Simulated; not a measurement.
# Pnnm (COD entry) AlH3, size series (432 atoms): geometry optimisation, part 2 of 2

How does Pnnm (COD entry) AlH3, size series (432 atoms) relax, and what do bonds, charges and levels look like afterwards?

Kohn-Sham DFT, PBE, PAW (set soft_2), plane waves.

The cell: 108 Al and 324 H. The Brillouin zone is sampled at Γ only, in a cell whose shortest periodic width is 15 Å.

So far. Step 3 (Relaxation): The relaxation changed the energy by -35.6 meV/atom, and atoms moved by 0.18 Å r.m.s., 0.33 Å at most.

## (5) Single point at the relaxed geometry

The electronic structure is read at the final geometry, in a run of its own.

The input, input.yaml:

```yaml
crystal:
  lattice:
    - [16.1418, 0.0, 0.0]
    - [0.0, 14.711, 0.0]
    - [0.0, 0.0, 17.3253]
  atoms:
    - { symbol: Al, position: [1.0, 1.0, 0.16667] }
    - { symbol: Al, position: [0.16667, 0.25, 1.0] }
    - { symbol: Al, position: [0.26295, 0.04326, 1.0] }
    - { symbol: Al, position: [0.07039, 0.45674, 1.0] }
    - { symbol: Al, position: [0.23705, 0.29326, 0.16667] }
    - { symbol: Al, position: [0.09628, 0.20674, 0.16667] }
    - { symbol: H, position: [1.0, 0.25, 0.16667] }
    - { symbol: H, position: [0.16667, 1.0, 1.0] }
    - { symbol: H, position: [0.26539, 0.0426, 0.09955] }
    - { symbol: H, position: [0.06795, 0.4574, 0.09955] }
    - { symbol: H, position: [0.23461, 0.2926, 0.06712] }
    - { symbol: H, position: [0.09872, 0.2074, 0.06712] }
    - { symbol: H, position: [0.06795, 0.4574, 0.23379] }
    - { symbol: H, position: [0.26539, 0.0426, 0.23379] }
    - { symbol: H, position: [0.09872, 0.2074, 0.26621] }
    - { symbol: H, position: [0.23461, 0.2926, 0.26621] }
    - { symbol: H, position: [0.03353, 0.06967, 1.0] }
    - { symbol: H, position: [0.29981, 0.43033, 1.0] }
    - { symbol: H, position: [0.13314, 0.31967, 0.16667] }
    - { symbol: H, position: [0.20019, 0.18033, 0.16667] }
    - { symbol: H, position: [0.22548, 0.15109, 1.0] }
    - { symbol: H, position: [0.10786, 0.34891, 1.0] }
    - { symbol: H, position: [0.27452, 0.40109, 0.16667] }
    - { symbol: H, position: [0.05881, 0.09891, 0.16667] }
    - { symbol: Al, position: [1.0, 1.0, 0.5] }
    - { symbol: Al, position: [0.16667, 0.25, 0.33333] }
    - { symbol: Al, position: [0.26295, 0.04326, 0.33333] }
    - { symbol: Al, position: [0.07039, 0.45674, 0.33333] }
    - { symbol: Al, position: [0.23705, 0.29326, 0.5] }
    - { symbol: Al, position: [0.09628, 0.20674, 0.5] }
    - { symbol: H, position: [1.0, 0.25, 0.5] }
    - { symbol: H, position: [0.16667, 1.0, 0.33333] }
    [... 394 atom lines left out ...]
    - { symbol: H, position: [0.79981, 0.81967, 0.83333] }
    - { symbol: H, position: [0.86686, 0.68033, 0.83333] }
    - { symbol: H, position: [0.89214, 0.65109, 0.66667] }
    - { symbol: H, position: [0.77452, 0.84891, 0.66667] }
    - { symbol: H, position: [0.94119, 0.90109, 0.83333] }
    - { symbol: H, position: [0.72548, 0.59891, 0.83333] }
kpoints:
  mp_grid: { grid: [1, 1, 1] }
hamiltonian:
  xc: pbe
scf:
  occupations: { method: fixed }
output:
  forces: true
  stress: true
  populations: intrinsic
  dos:
    method: { smearing: { sigma: 0.08 } }
    de: 0.1
    projected: { site_lists: { Al: [Al], H: [H] } }
  eigenvalues: true
  write_density: true
  write_potential: true
  volumetric_format: npy
```

Launch:

```sh
$ dft run input.yaml --threads 4 --pin off --max-ram 8192MiB --backend cpu --events-out ev --progress --plain --runs-dir out
```

Numbers of over 12 decimals in the logs are rounded to 6 here.

The log of the run:

```text
[...]
Crystal: 432 atoms, lattice volume = 4114.101 Å³
Basis set: ecut = 420 eV, 80369 PW (Γ), exchange–correlation on 216×200×240 points (8 copies of the dense FFT grid, shifted against one another)
Bands: 756, of which v1, the nominal top of the filled ones, is band 324 counted from 1 (323 counted from 0)
Symmetry: 144 space group operations
[...]
k-points: 1
[...]
SCF iter   1: F=—  HF=-63192.062108 eV  |F-HF|=—  |Δ(HF+E_count)|=         —  Δρ=3.10e-3  dr2=5.51e-1  ethr=1.77e-3  ⟨swp⟩=4.0  Hψ=2687  notcnv=0  defer=427
[...]
SCF iter   8: F=-63191.932853 eV  HF=-63191.932853 eV  |F-HF|=2.25e-9  |Δ(HF+E_count)|=   1.27e-7  Δρ=3.52e-7  dr2=7.67e-9  ethr=1.54e-11  ⟨swp⟩=24.0  Hψ=9156  notcnv=0
SCF 1 converged in 8 iterations: F = -63191.932853 eV  dr2 = 7.67e-9
[...]
SCF converged after 8 iterations
Free energy (F): -63191.932853 eV
[...]
Internal energy: -63191.932853 eV  (E = F + TS)
E sigma→0 (E₀):  -63191.932853 eV
Fermi energy:    0.505140 eV
[...]
--- Forces (eV/Å), atoms counted from 1 ---
  atom   1  Al     0.00000000    -0.00000000    -0.00000000
  atom   2  Al    -0.00000000     0.00000000    -0.00000000
  atom   3  Al    -0.01057604    -0.00957599     0.00000000
  atom   4  Al     0.01057604     0.00957599     0.00000000
  atom   5  Al     0.01057604    -0.00957599     0.00000000
  atom   6  Al    -0.01057604     0.00957599     0.00000000
  atom   7  H      0.00000000    -0.00000000     0.00000000
  atom   8  H     -0.00000000    -0.00000000    -0.00000000
  atom   9  H      0.00179122     0.00539271     0.00647834
  atom  10  H     -0.00179122    -0.00539271     0.00647834
  atom  11  H     -0.00179122     0.00539271    -0.00647834
  atom  12  H      0.00179122    -0.00539271    -0.00647834
  atom  13  H     -0.00179122    -0.00539271    -0.00647834
  atom  14  H      0.00179122     0.00539271    -0.00647834
[...]
atom 431  H     -0.01782123    -0.01357739     0.00000000
  atom 432  H      0.01782123     0.01357739    -0.00000000
  max |Σ_I F_I| component: 3.43e-16 eV/Å
--- Stress (GPa, compression-positive) ---
        1.609640      -0.000000      -0.000000
       -0.000000       1.420450      -0.000000
        0.000000      -0.000000       0.843875
  P = ⅓ Tr σ = 1.2913 GPa (12.913 kbar)
--- Band table (eV) ---
[...]
--- intrinsic populations: 432 sites ---
  site symbol       q [e]
     0     Al      2.2683
     1     Al      2.2683
     2     Al      2.3146
[...]
431      H      1.2611
  spilling = -0.000000 (of n_electrons = 648.000000)
```

It took 4.7 min on 4 threads of Arm Neoverse V1, shared host; peak memory 6 GiB.

Numbers from this run:

```
free energy                                      : -63191.9329 eV
free energy per atom                             : -146.2776 eV/atom
SCF cycles                                       : 8
pressure                                         : 1.291 GPa
r.m.s. force component                           : 0.00706 eV/Å
longest force                                    : 0.0224 eV/Å
Fermi energy                                     : 0.5051 eV
gap (highest filled to lowest empty level) : 3.411 eV
```

Intrinsic-atomic-orbital charges by element:

| element | coordination | atoms | mean charge (e) | spread | least | most |
| --- | --- | --- | --- | --- | --- | --- |
| Al | all | 108 | 0.701 | 0.0218 | 0.685 | 0.732 |
| H | all | 324 | -0.234 | 0.0263 | -0.277 | -0.197 |

States in the cell by windows of 1 eV, zero at the Fermi level; the larger projections on atomic orbitals stand beside the total:

| from (eV) | to (eV) | total | H s | Al p | Al s |
| --- | --- | --- | --- | --- | --- |
| -10 | -9 | 0.0 | 0.0 | 0.0 | 0.0 |
| -9 | -8 | 14.1 | 7.5 | 1.4 | 5.0 |
| -8 | -7 | 57.6 | 27.8 | 10.3 | 18.8 |
| -7 | -6 | 35.1 | 17.1 | 8.4 | 9.2 |
| -6 | -5 | 59.9 | 29.9 | 15.5 | 13.8 |
| -5 | -4 | 37.1 | 19.6 | 9.1 | 8.1 |
| -4 | -3 | 122.1 | 64.2 | 51.2 | 5.3 |
| -3 | -2 | 102.2 | 62.0 | 36.7 | 2.7 |
| -2 | -1 | 121.5 | 84.7 | 30.7 | 4.7 |
| -1 | 0 | 95.9 | 80.6 | 12.0 | 1.8 |
| 0 | 1 | 2.5 | 2.2 | 0.2 | 0.0 |
| 1 | 3 | 0.0 | 0.0 | 0.0 | 0.0 |
| 3 | 4 | 16.8 | 1.2 | 5.3 | 9.8 |
| 4 | 5 | 81.4 | 8.5 | 28.7 | 37.8 |

The curve was stored every 0.100 eV, coarse against its broadening of 0.08 eV, so these counts are rough.

With fixed occupations the program's Fermi level is the highest filled level; weight inside the gap is the broadening of levels at its edges.

The levels nearest the highest filled one (over half full), pooled over k-points and spins:

| level less the highest filled one (eV) | occupation |
| --- | --- |
| -0.154 | 2 |
| -0.154 | 2 |
| -0.154 | 2 |
| -0.154 | 2 |
| 0 | 2 |
| 0 | 2 |
| 3.41 | 0 |
| 3.41 | 0 |
| 3.52 | 0 |
| 3.52 | 0 |
| 3.72 | 0 |
| 3.74 | 0 |

Electrostatic potential energy in the ab plane at fractional z = 0.000, with atoms of Al and H within 0.2 Å of it. With pseudopotentials it is smooth inside the atoms' cores, unlike the true potential.

Ten even steps from '0' (-28 eV) to '9' (7 eV), each cell a mean:
```
74476356588876576357536668877657536744757887656
85454468999995137445447899999216644545899999811
98765579999999888876558999999889876656999999988
99995038899999999999206888999999999800888899999
99998754447999999999865445799999999986444689999
99998636743799999999844664489999999973476368999
99999744545899999999864444689999999985454478999
99999987674489999999987666359999999998767537999
99999999983278999999999997238899999999999515889
84389999987544577359999998644468537999999754456
72278999874476357248899887357536526889988536744
76545583056454467654567107445447754557603744445
74466356588776576357536568876557536644757887656
75455368999995037445447899999106644535899999800
98766579999999899876558999999989876656999999989
99995138889999999999216888999999999811888899999
99998754456899999999865445799999999975444689999
99998635744799999999854664589999999974475368999
99999744535799999999863443689999999985454478999
99999987673489999999987766359999999998767537999
99999999982278999999999997238899999999999525889
84489999986444577359999998544468537999999754456
73278999874476357238899887357537526889988536644
76545582155354467654567117444447764457612734445
```
Columns run along a (16.1 Å; values clipped at the 3rd and 97th percentile), rows up along b (14.7 Å). Atoms in or near the plane, at fractional coordinates: Al at (0.17, 0.25), Al at (0.26, 0.04), Al at (0.07, 0.46), H at (0.17, 0.00), H at (0.03, 0.07), H at (0.30, 0.43), H at (0.23, 0.15), H at (0.11, 0.35), Al at (0.17, 0.75), Al at (0.26, 0.54), Al at (0.07, 0.96), H at (0.17, 0.50), H at (0.03, 0.57), H at (0.30, 0.93) and more.

Valence density in the ab plane at fractional z = 0.000, with atoms of Al and H within 0.2 Å of it. It is the smooth field of the valence electrons, not physical close to the nuclei.

Ten even steps from '0' (0.0 e/Å³) to '9' (1.4 e/Å³), each cell a mean:
```
31000123421113542100012431112453210001343111244
32000111000014962100111100001694210011100001288
10013531000001211012442000000121001244100000011
00014962100000000001794100000000001388210000000
00001221001000000000122101000000000122210100000
00000100001100000000010000100000000001000010000
00000010011100000000010001110000000001000110000
00000000125520000000000013641000000000012463100
00000000127831000000000013862100000000001584100
25510000011211113541000001221012452000000121101
37721001211000124852101121100013684100112100002
22210126952101122221113883200112221112496210112
31000124421113542100012442111353210002353111244
32000111000014962100011000001694210011100001288
10013431000001111012442000000111001244100000011
00014962100000000001694100000000001388210000000
00001221001000000000232100000000000122110100000
00000100001100000000010000100000000011000010000
00000110011100000000010001110000000001000110000
00000000126620000000000013641000000000012463100
00000000126731000000000013862100000000001584100
25510000012211113641000001221012462000000121101
37721001211000124862101121100013684100112110002
22211126952100122221113883200112221112497210012
```
Columns run along a (16.1 Å), rows up along b (14.7 Å). Atoms in or near the plane, at fractional coordinates: Al at (0.17, 0.25), Al at (0.26, 0.04), Al at (0.07, 0.46), H at (0.17, 0.00), H at (0.03, 0.07), H at (0.30, 0.43), H at (0.23, 0.15), H at (0.11, 0.35), Al at (0.17, 0.75), Al at (0.26, 0.54), Al at (0.07, 0.96), H at (0.17, 0.50), H at (0.03, 0.57), H at (0.30, 0.93) and more.

Mean intrinsic-atomic-orbital charges: Al +0.70, H -0.23 e. The largest share in the top eV of filled states is H s (86 % of the projected weight), and in the lowest eV of empty states Al s (55 % of the projected weight).

Local excerpt of 8 atoms (numbers count through the whole input) about Al73, picked at random; x, y, z are measured from there.

| atom | x | y | z | distance (Å) | bonds | intrinsic-atomic-orbital charge (e) |
| --- | --- | --- | --- | --- | --- | --- |
| Al73 | 0.00 | 0.00 | 0.00 | 0.00 | 6 | 0.73 |
| H374 | -1.10 | 0.63 | 1.16 | 1.72 | 2 | -0.23 |
| H369 | -1.10 | 0.63 | -1.16 | 1.72 | 2 | -0.23 |
| H13 | 1.10 | -0.63 | 1.16 | 1.72 | 2 | -0.23 |
| H10 | 1.10 | -0.63 | -1.16 | 1.72 | 2 | -0.23 |
| H311 | -0.95 | -1.46 | 0.00 | 1.74 | 2 | -0.26 |
| H96 | 0.95 | 1.46 | 0.00 | 1.74 | 2 | -0.26 |
| H113 | 0.54 | 1.02 | 2.89 | 3.11 | 2 | -0.20 |

The column of bonds counts only the pairs H-Al within 2.17 Å; other neighbours, such as metal atoms beside each other in a compound, aren't counted, and periodic images can show an atom twice.

## (6) Results

```yaml
energy_change_in_the_relaxation: -35.63 meV/atom
r_m_s_displacement: 0.18 Å
largest_displacement: 0.331 Å
free_energy_per_atom: -146.2776 eV/atom
density: 1.308 g/cm³
pressure: 1.291 GPa
r_m_s_force_component: 0.00706 eV/Å
spacing_of_highest_filled_and_lowest_empty_level: 3.411 eV
wall_time_of_the_3_dft_runs: 12 min
```

What this shows: Relaxation lowers the energy by 35.6 meV/atom and moves atoms by 0.18 Å r.m.s.; the r.m.s. force component goes from 0.36 to 0.0071 eV/Å, the pressure goes from 0.19 to 1.3 GPa, and the gap from 3.33 to 3.41 eV. By the final cutoffs no bond was broken or made. First to last step the energy falls by 15.392 eV; the largest move, 0.33 Å, is that of H21, with 71 other atoms within 2 % of it. The H-Al bonds go from 1.737 Å (spread 0.053) to 1.721 Å (spread 0.022). With the cutoffs above, all Al atoms have 6 and all H atoms have 2 bonded neighbours. The highest filled and lowest empty levels differ by 3.41 eV at Γ alone; the mesh holds the band edges only if they fold onto it, so the gap at this level can be narrower or closed, while semilocal functionals tend to narrow gaps against experiment.

[Logs are printed without paths, hosts, clocks, repeated set-up lines and the standing remarks that a program may print on its own settings, such as how far it seeks lower states.]

[Hosts, paths, dates, database ids (printed as entryN), source tags and the programs' standing remarks are cut or masked in the printed files.]
